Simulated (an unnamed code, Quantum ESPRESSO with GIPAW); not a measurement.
# SnClF: reducing one 19F shielding tensor by hand

A GIPAW calculation (PBEsol, plane-wave PAW, Quantum ESPRESSO with GIPAW in a patched development version; no macroscopic shape term) gives this shielding tensor, in ppm and Cartesian axes, for one F site of SnClF (atom 5; bound to Sn4; site symmetry -4m2):

```
    148.41        0.00        0.00
      0.00      148.41        0.00
      0.00        0.00      169.77
```

The cell is the P4/nmm form of a database entry, atoms relaxed, static and at 0 K, with no spin-orbit coupling beside its heavy atoms.

Reference lines, from the same functional and files: 19F: δ = (90.6 − σ) / 1.258, zero at CFCl3, fitted to 14 measured values, from BaF2, BaLiF3, CdF2, InF3, K3YF6, KF, LiF, MgF2 and NaF and others, with a scatter of 7.1 ppm r.m.s. (CaF2, LaF3 and ScF3 fall off this line, as semilocal functionals put their cations' empty d or f shells too low, and are left out), on σ without the shape term. Kinds of site that fitted badly were split off after the misses were seen, so the scatter is that of the points kept.

**Task.** Find the isotropic shielding, the principal values, span and skew, and the reduced anisotropy and asymmetry, and turn them into shifts.

1. The isotropic value is a third of the trace: (148.41 + 148.41 + 169.77) / 3 = 155.5 ppm.

2. Line positions depend to first order on the symmetric part alone, (σ + σᵀ)/2, which here differs from the tensor by rounding at most. Less the isotropic value it is

```
     -7.12        0.00        0.00
      0.00       -7.12        0.00
      0.00        0.00       14.24
```

3. For this traceless matrix D, let p = tr(D²)/6 = 50.69 and q = det(D)/2 = 360.9. With φ = arccos(q / p^(3/2)) / 3 = 0.00°, the eigenvalues are 2√p cos(φ + 120°·m): 14.2, -7.1 and -7.1. So σ11 = 148.4, σ22 = 148.4 and σ33 = 169.8 ppm.

4. Span Ω = σ33 − σ11 = 21.4 ppm. Skew κ = 3(σ_iso − σ22)/Ω = 1.00.

5. In the Haeberlen order, zz is the value farthest from σ_iso (169.8), yy the nearest (148.4). The reduced anisotropy is σ_zz − σ_iso = 14.2 ppm and η = (σ_yy − σ_xx)/(σ_zz − σ_iso) = 0.00. η = 0 and κ = ±1 follow from the axis through the site.

6. On the shift scale δ = (90.6 − σ) / 1.258: δ_iso = -51.7 ppm, δ11 = -46.0, δ22 = -46.0, δ33 = -63.0 ppm. From the shielding alone, a static powder pattern of a rigid site has its edges at δ11 and δ33 and its peak at δ22; dipolar couplings among these abundant spins would blur it. The line's scatter, 7.1 ppm, is the least error to expect on δ_iso. The slope was fitted to isotropic values, so its use on principal values is an assumption.

Measured cost of this study's runs, whether or not they are used above (PBEsol, SnClF, 6 atoms, k-mesh 7×7×4, cutoff 55 Ry), all on 4 MPI ranks of AMD EPYC 7R43 (Zen 3), shared host:

| program | run | wall time |
| --- | --- | --- |
| Quantum ESPRESSO's pw.x | SCF | 30 s |
| Quantum ESPRESSO's gipaw.x | NMR shieldings | 5.3 min |

Each time is that of one step. Some steps read the files of earlier runs, which need not all be listed here.

[Banner, clock, file and message-heading lines were taken out of the pw.x and gipaw.x logs.]

[Logs are printed without paths, hosts, clocks, repeated set-up lines and the standing remarks that a program may print on its own settings, such as how far it seeks lower states.]

[Hosts, paths, dates, database ids (printed as entryN), source tags and the programs' standing remarks are cut or masked in the printed files.]

[This study's Quantum ESPRESSO runs used a patched development version (8.0dev).]
